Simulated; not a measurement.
# Charge state 0 of Si_i (4-fold void) in Si3N4 (P6_3/m), part 2 of 2

Wanted: the geometry of Si_i (4-fold void) at charge 0 in Si3N4 (P6_3/m), and the states that it brings. We take a cell of 126 host atoms with 1 Si put in.

Plane-wave PAW DFT, PBEsol; relaxation and single points of a defect supercell.

So far: Set-up; Relaxing the atoms, PBEsol.

### Step 2. Relaxing the atoms, PBEsol (continued)

Level of this step: plane-wave PAW DFT, PBEsol; relaxation of all atoms of a defect supercell; PAW set soft_1.

The steps of the relaxation:

| step | energy less that of the first step (eV) | largest force component (eV/Å) |
| --- | --- | --- |
| 1 | 0.0000 | 4.8131 |
| 2 | -4.3568 | 2.2276 |
| 3 | -6.5584 | 0.4862 |
| 4 | -6.5717 | 0.7310 |
| 5 | -6.6987 | 0.1563 |
| 6 | -6.7072 | 0.0774 |
| 7 | -6.6817 | 0.4411 |
| 8 | -6.7143 | 0.0574 |
| 9 | -6.7076 | 0.2612 |
| 10 | -6.7166 | 0.0208 |
| 11 | -6.7170 | 0.0253 |
| 12 | -6.7172 | 0.0194 |

Relaxation steps 7, 9 were tried and not accepted.

The atoms that moved most (Å, from the sites as typed, ahead of the random displacement, the mean shift of all atoms taken out):

| atom | dx | dy | dz | length |
| --- | --- | --- | --- | --- |
| Si127 | -0.160 | 0.128 | -0.387 | 0.438 |
| N25 | 0.109 | -0.289 | 0.001 | 0.309 |
| N38 | -0.094 | 0.163 | -0.012 | 0.188 |
| N71 | 0.159 | 0.017 | 0.091 | 0.184 |
| Si2 | -0.128 | 0.035 | 0.081 | 0.156 |
| Si5 | 0.040 | 0.068 | -0.079 | 0.111 |
| Si7 | 0.014 | -0.091 | 0.005 | 0.092 |
| N35 | -0.043 | -0.067 | -0.043 | 0.090 |

The largest force component ends at 0.0194 eV/Å, within the tolerance of 0.02 eV/Å. The energy fell by 6.72 eV, counted from the randomly displaced start.

Neighbours of Si127 at the end:

| atom | distance (Å) |
| --- | --- |
| N35 | 2.154 |
| N29 | 2.178 |
| Si2 | 2.383 |
| Si5 | 2.561 |
| N25 | 2.741 |
| Si11 | 2.829 |
| N38 | 2.835 |
| N40 | 2.881 |
| N31 | 2.883 |

### Step 3. Single point on the relaxed structure

Defect states can disperse in a cell of this size, so the energy is taken again at a 2×2×2 shifted mesh, on the relaxed structure. This run also reports how far each state near the gap is spread.

The sampling is now a 2×2×2 shifted mesh.

q0.point/input.yaml reads:

```yaml
crystal:
  checkpoint: "../q0.relax.run"
  host: checkpoint
basis:
  ecutwfc: 420
  xc_grid: 2
hamiltonian:
  xc: pbesol
  pseudopotentials: { kind: paw, paw: { folder: soft_1 }, xc_functional: pbe }
kpoints:
  mp_grid: { grid: [2, 2, 2], shift: [0.5, 0.5, 0.5] }
scf:
  occupations: { method: fermi_dirac, width: 0.01 }
  max_iter: 80
output:
  forces: true
  eigenvalues: true
  charged_corrections:
    epsilon: [4.29, 4.29, 4.37]
    static_epsilon: [8.29, 8.29, 8.25]
    defect_position: [0.353657, 0.639349, 0.218405]
  eigenstates: { localisation: true }
  populations: true
  band_densities: [{ bands: [v1, v1] }, { bands: [c1, c1] }]
  write_density: true
  write_potential: true
  volumetric_format: npy
checkpoint:
  read: "../q0.relax.run"
  write: "../q0.point.run"
  compress: false
  write_wavefunctions: false
  write_every: 100000
```

Command:

```
dft run input.yaml --threads 8 --pin off --max-ram 15073MiB --backend cpu --events-out ev --progress --plain --runs-dir out
```

Numbers of over 12 decimals in the logs are rounded to 6 here.

The log of the run:

```text
[...]
crystal.checkpoint: the structure is that of <dir>, a `relax` run, at its step 12: its result, under pbesol at a charge of 0 e; 127 atoms read, 0 with a starting moment; crystal.structure_sha256 for this input is
[...]
Crystal: 127 atoms, lattice volume = 1318.628 Å³
Basis set: ecut = 420 eV, 25805 PW (Γ), exchange–correlation on 180×180×120 points (8 copies of the dense FFT grid, shifted against one another)
Bands: 417, of which v1, the nominal top of the filled ones, is band 290 counted from 1 (289 counted from 0)
Symmetry: 1 space group operations
[...]
k-points: 4 of 8 (time reversal used)
[...]
Stability of the state it starts from, as read at its close in the unpolarized treatment: not read negative (Ritz values of 1 − χ₀K, real part plus size of imaginary part, from 1.1 to 1.7, by its mixing steps under no symmetry)
[...]
iter 1 solved again at ethr=1.06e-7 eV; its pass at ethr=3.10e-3 eV (dr2=6.12e-4 eV) is discarded
[...]
SCF iter   4: F=-61579.946005 eV  HF=-61579.946005 eV  |F-HF|=3.32e-9  |Δ(HF+E_count)|=   6.01e-8  Δρ=2.26e-6  dr2=7.48e-8  ethr=1.72e-11  ⟨swp⟩=15.0  Hψ=12167  notcnv=0
SCF 1 converged in 4 iterations: F = -61579.946005 eV  dr2 = 7.48e-8
[...]
SCF converged after 4 iterations
Free energy (F): -61579.946005 eV
[...]
Internal energy: -61579.946005 eV  (E = F + TS)
E sigma→0 (E₀):  -61579.946005 eV
Fermi energy:    11.332220 eV
[...]
--- Forces (eV/Å), atoms counted from 1 ---
  atom   1  Si     0.00013904    -0.00564544    -0.00026365
  atom   2  Si     0.01208883     0.02083424     0.00232135
  [... 2 atoms left out ...]
  atom   5  Si    -0.00637619    -0.00496173    -0.00069909
  [... 5 atoms left out ...]
  atom  11  Si    -0.00070917    -0.00993344    -0.00334523
  [... 13 atoms left out ...]
  atom  25  N     -0.00791189    -0.00552029    -0.00169545
  [... 3 atoms left out ...]
  atom  29  N      0.00505959    -0.00232760     0.00565976
  [... 5 atoms left out ...]
  atom  35  N     -0.00431166     0.00470846     0.00337403
  [... 4 atoms left out ...]
  atom  40  N      0.00252081    -0.00519351     0.00044064
  [... 6 atoms left out ...]
  atom  47  Si    -0.00099716    -0.01104380    -0.00250962
  [... 23 atoms left out ...]
  atom  71  N      0.00298112     0.00190627     0.00280000
  [... 55 atoms left out ...]
  atom 127  Si    -0.00441589     0.01635449    -0.00000582
  max |Σ_I F_I| component: 4.52e-5 eV/Å
--- Band table (eV) ---
[...]
[... further k-points left out ...]
--- Löwdin populations: 127 sites ---
  site symbol       q [e]
     0     Si      2.6452
     1     Si      2.8135
  [... 2 atoms left out ...]
     4     Si      2.6852
  [... 5 atoms left out ...]
    10     Si      2.6712
  [... 13 atoms left out ...]
    24      N      5.8740
  [... 3 atoms left out ...]
    28      N      5.8060
  [... 5 atoms left out ...]
    34      N      5.8083
  [... 4 atoms left out ...]
    39      N      5.8775
  [... 6 atoms left out ...]
    46     Si      2.6549
  [... 23 atoms left out ...]
    70      N      5.8909
  [... 55 atoms left out ...]
   126     Si      3.9961
  spilling = 0.014164 (of n_electrons = 580.000000)
--- Band densities, each state counted as filled ---
  window                                       electrons  max residual (eV)  cut levels
  bands: [v1, v1]                               2.000000             3.3e-9           0
  bands: [c1, c1]                               2.000000             3.0e-4           0
```

Elapsed: 1.9 min, on 8 threads of Arm Neoverse V2, shared host; peak memory 9.1 GiB; 15 min of CPU time.

Under PBEsol at a 2×2×2 shifted mesh the largest force component on this structure is 0.02 eV/Å.

States next to the filling edge at the first k-point, on the run's own zero (eigenstates.tsv). The participation number counts the atoms that a state is spread over, of 127; bands count from 0.

| spin | band | energy (eV) | occupation | participation | largest share on | share |
| --- | --- | --- | --- | --- | --- | --- |
| both | 284 | 7.895 | 2.00 | 30.2 | N64 | 0.07 |
| both | 285 | 7.928 | 2.00 | 27.7 | N19 | 0.08 |
| both | 286 | 7.970 | 2.00 | 70.4 | N37 | 0.03 |
| both | 287 | 8.066 | 2.00 | 25.7 | N20 | 0.13 |
| both | 288 | 8.366 | 2.00 | 7.1 | Si127 | 0.32 |
| both | 289 | 10.662 | 2.00 | 4.8 | Si127 | 0.43 |
| both | 290 | 12.005 | 0.00 | 6.7 | Si127 | 0.36 |
| both | 291 | 12.507 | 0.00 | 13.4 | Si127 | 0.23 |
| both | 292 | 12.778 | 0.00 | 87.6 | Si5 | 0.03 |
| both | 293 | 12.817 | 0.00 | 100.7 | Si11 | 0.03 |
| both | 294 | 12.837 | 0.00 | 107.2 | Si102 | 0.02 |

Under PBEsol at the first k-point of a 2×2×2 shifted mesh, the highest filled state is spread over 5 of 127 atoms, and the lowest empty one, 1.34 eV above it, is spread over 7 of 127 atoms.

Löwdin populations of the atoms near the centre, and their excess over far atoms of the same element, which can also hold differences between inequivalent host sites (the log counts sites from 0):

| atom | distance from the centre (Å) | electrons | excess |
| --- | --- | --- | --- |
| Si127 | 0.44 | 3.996 | 1.352 |
| Si2 | 2.09 | 2.813 | 0.170 |
| N35 | 2.12 | 5.808 | -0.094 |
| N29 | 2.20 | 5.806 | -0.097 |
| N25 | 2.51 | 5.874 | -0.029 |
| Si5 | 2.69 | 2.685 | 0.042 |
| N71 | 2.72 | 5.891 | -0.012 |
| Si47 | 2.89 | 2.655 | 0.011 |

Smooth density of the highest filled band in the ab plane at fractional z = 0.218, through the centre, with atoms of Si and N within 0.45 Å of it.

Values in Å⁻³, 13 rows by 16 columns, each cell a mean:
```
0.00 0.00 0.00 0.00 0.00 0.00 0.00 0.00 0.00 0.00 0.00 0.00 0.00 0.00 0.00 0.00
0.00 0.00 0.00 0.00 0.00 0.00 0.00 0.00 0.00 0.00 0.00 0.00 0.00 0.00 0.00 0.00
0.00 0.00 0.00 0.00 0.00 0.00 0.00 0.00 0.00 0.01 0.00 0.00 0.00 0.00 0.00 0.00
0.00 0.00 0.00 0.00 0.00 0.01 0.01 0.00 0.00 0.00 0.00 0.00 0.00 0.00 0.00 0.00
0.00 0.00 0.00 0.00 0.01 0.08 0.09 0.01 0.00 0.00 0.00 0.00 0.00 0.00 0.00 0.00
0.00 0.00 0.00 0.00 0.04 0.19 0.10 0.01 0.00 0.00 0.00 0.00 0.00 0.00 0.00 0.00
0.00 0.00 0.00 0.03 0.01 0.03 0.01 0.00 0.00 0.00 0.00 0.00 0.00 0.00 0.00 0.00
0.00 0.00 0.03 0.03 0.00 0.00 0.00 0.00 0.00 0.00 0.00 0.00 0.00 0.00 0.00 0.00
0.00 0.01 0.02 0.00 0.00 0.00 0.00 0.00 0.00 0.00 0.00 0.00 0.00 0.00 0.00 0.00
0.00 0.00 0.00 0.00 0.00 0.00 0.00 0.00 0.00 0.00 0.00 0.00 0.00 0.00 0.00 0.00
0.00 0.00 0.00 0.00 0.00 0.00 0.00 0.00 0.00 0.00 0.00 0.00 0.00 0.00 0.00 0.00
0.00 0.00 0.00 0.00 0.00 0.00 0.00 0.00 0.00 0.00 0.00 0.00 0.00 0.00 0.00 0.00
0.00 0.00 0.00 0.00 0.00 0.00 0.00 0.00 0.00 0.00 0.00 0.00 0.00 0.00 0.00 0.00
```
Columns run along a (13.2 Å), rows up along b (13.2 Å). Atoms in or near the plane, at fractional coordinates: Si at (0.02, 0.81), Si at (0.35, 0.48), Si at (0.69, 0.14), Si at (0.20, 0.22), Si at (0.53, 0.89), Si at (0.86, 0.55), Si at (0.12, 0.65), Si at (0.45, 0.32), Si at (0.79, 0.98), N at (0.00, 0.67), N at (0.33, 0.34), N at (0.67, 0.00), N at (0.20, 0.43), N at (0.55, 0.12) and more.

Smooth density of the lowest empty band in the ab plane at fractional z = 0.218, through the centre, with atoms of Si and N within 0.45 Å of it.

Values in Å⁻³, 13 rows by 16 columns, each cell a mean:
```
0.00 0.00 0.00 0.00 0.00 0.00 0.00 0.00 0.00 0.00 0.00 0.00 0.00 0.00 0.00 0.00
0.00 0.00 0.00 0.01 0.00 0.00 0.00 0.01 0.00 0.00 0.00 0.00 0.00 0.00 0.00 0.00
0.00 0.00 0.00 0.01 0.02 0.02 0.07 0.05 0.01 0.01 0.01 0.00 0.00 0.00 0.00 0.00
0.00 0.00 0.00 0.01 0.02 0.14 0.15 0.02 0.03 0.01 0.00 0.00 0.00 0.00 0.00 0.00
0.00 0.00 0.00 0.00 0.02 0.06 0.02 0.01 0.00 0.00 0.00 0.00 0.00 0.00 0.00 0.00
0.00 0.00 0.00 0.00 0.02 0.06 0.02 0.00 0.00 0.00 0.00 0.00 0.00 0.00 0.00 0.00
0.00 0.00 0.00 0.02 0.01 0.01 0.00 0.00 0.00 0.00 0.00 0.00 0.00 0.00 0.00 0.00
0.00 0.00 0.00 0.03 0.00 0.00 0.00 0.00 0.00 0.00 0.00 0.00 0.00 0.00 0.00 0.00
0.00 0.00 0.00 0.00 0.00 0.00 0.00 0.00 0.00 0.00 0.00 0.00 0.00 0.00 0.00 0.00
0.00 0.00 0.00 0.00 0.00 0.00 0.00 0.00 0.00 0.00 0.00 0.00 0.00 0.00 0.00 0.00
0.00 0.00 0.00 0.00 0.00 0.00 0.00 0.00 0.00 0.00 0.00 0.00 0.00 0.00 0.00 0.00
0.00 0.00 0.00 0.00 0.00 0.00 0.00 0.00 0.00 0.00 0.00 0.00 0.00 0.00 0.00 0.00
0.00 0.00 0.00 0.00 0.00 0.00 0.00 0.00 0.00 0.00 0.00 0.00 0.00 0.00 0.00 0.00
```
Columns run along a (13.2 Å), rows up along b (13.2 Å). Atoms in or near the plane, at fractional coordinates: Si at (0.02, 0.81), Si at (0.35, 0.48), Si at (0.69, 0.14), Si at (0.20, 0.22), Si at (0.53, 0.89), Si at (0.86, 0.55), Si at (0.12, 0.65), Si at (0.45, 0.32), Si at (0.79, 0.98), N at (0.00, 0.67), N at (0.33, 0.34), N at (0.67, 0.00), N at (0.20, 0.43), N at (0.55, 0.12) and more.

Electrostatic potential energy in the ab plane at fractional z = 0.218, through the centre, with atoms of Si and N within 0.45 Å of it. With pseudopotentials it is smooth inside the atoms' cores, unlike the true potential.

Values in eV, 13 rows by 16 columns, each cell a mean:
```
 13  11   9   9  12  12  11  10  -4  -7  -9  -7 -21  -6  11  13
 -5  -2  10  12   8   7   9  -6 -22  -8  10   7   6  10   9   9
-22  -4  11  -9 -16  10   9   2 -13  -3  12  11   8  -6 -22 -12
-11   4  -4  -4   8   2  -5   3 -18   2  12  12  10   4   6  -2
-14 -19 -20   6   4 -21 -11   8   8  10  13  12  12  10   5 -12
  6  -5   5  11   8  -1   1   9  12  12   9   9   7 -15 -20   6
 12  10   7  -1   1 -21 -15  10   9 -12   3  10   2 -15  -7  11
 12   9  -8 -17   0 -11   5   7  -5  -8  12  13  11 -11 -17  11
 13  12  11   9   1 -24 -10 -21  -5  12  14  13  12   5   7  12
 10  11   0 -17  -3   5 -10  -9   9  13  13  10   9  10  12  12
  8   7 -17 -15   6  12  10   9   5   2  -3 -18   2  12   6   1
 13  11   2 -22   2  12  10   5 -19  -8 -19 -12   8   6 -22   0
 14  13   6  -2  10  13  12  11  10   8 -11 -10  -9 -13   7  13
```
Columns run along a (13.2 Å; values clipped at the 3rd and 97th percentile), rows up along b (13.2 Å). Atoms in or near the plane, at fractional coordinates: Si at (0.02, 0.81), Si at (0.35, 0.48), Si at (0.69, 0.14), Si at (0.20, 0.22), Si at (0.53, 0.89), Si at (0.86, 0.55), Si at (0.12, 0.65), Si at (0.45, 0.32), Si at (0.79, 0.98), N at (0.00, 0.67), N at (0.33, 0.34), N at (0.67, 0.00), N at (0.20, 0.43), N at (0.55, 0.12) and more.

### Step 4. What came out

| Quantity | Value |
| --- | --- |
| charge | 0 |
| total moment | none, the run has no spin polarisation |
| energy gained in the first finished relaxation of this state as set up | 6.72 eV, from the start as set up |
| largest displacement from the places given at the start | 0.44 Å |
| neighbours of Si127 | N 2.15, N 2.18, Si 2.38, Si 2.56, N 2.74, Si 2.83, N 2.84, N 2.88, N 2.88 Å |
| highest filled state at the first k-point | spread over 5 of 127 atoms |
| lowest empty state at the first k-point | 1.34 eV above it, spread over 7 of 127 atoms |

**Reading.** At charge 0 the cell relaxes by 6.72 eV from its start (a figure that depends in part on that start) in its first finished relaxation; after the last one (PBEsol) atoms stand up to 0.44 Å from the places given at the start; at the first k-point the highest filled state is spread over 5 of 127 atoms and the lowest empty one lies 1.34 eV above it. The energy fell by 6.717 eV from the randomly displaced start; against the sites as typed, Si127 ends farthest off, by 0.44 Å, once the mean shift is taken out. Keep in mind: the images are only 8.7 Å apart; PBEsol makes the gap too small and tends to spread out bound carriers.

[Logs are printed without paths, hosts, clocks, repeated set-up lines and the standing remarks that a program may print on its own settings, such as how far it seeks lower states.]

[Hosts, paths, dates, database ids (printed as entryN), source tags and the programs' standing remarks are cut or masked in the printed files.]

[A defect's name tells the site on which it was built; relaxed atoms can leave that site.]

[For some hosts the program warned that the k-mesh of the response run may be too coarse for force constants and the static dielectric constant; such warnings are not shown here.]
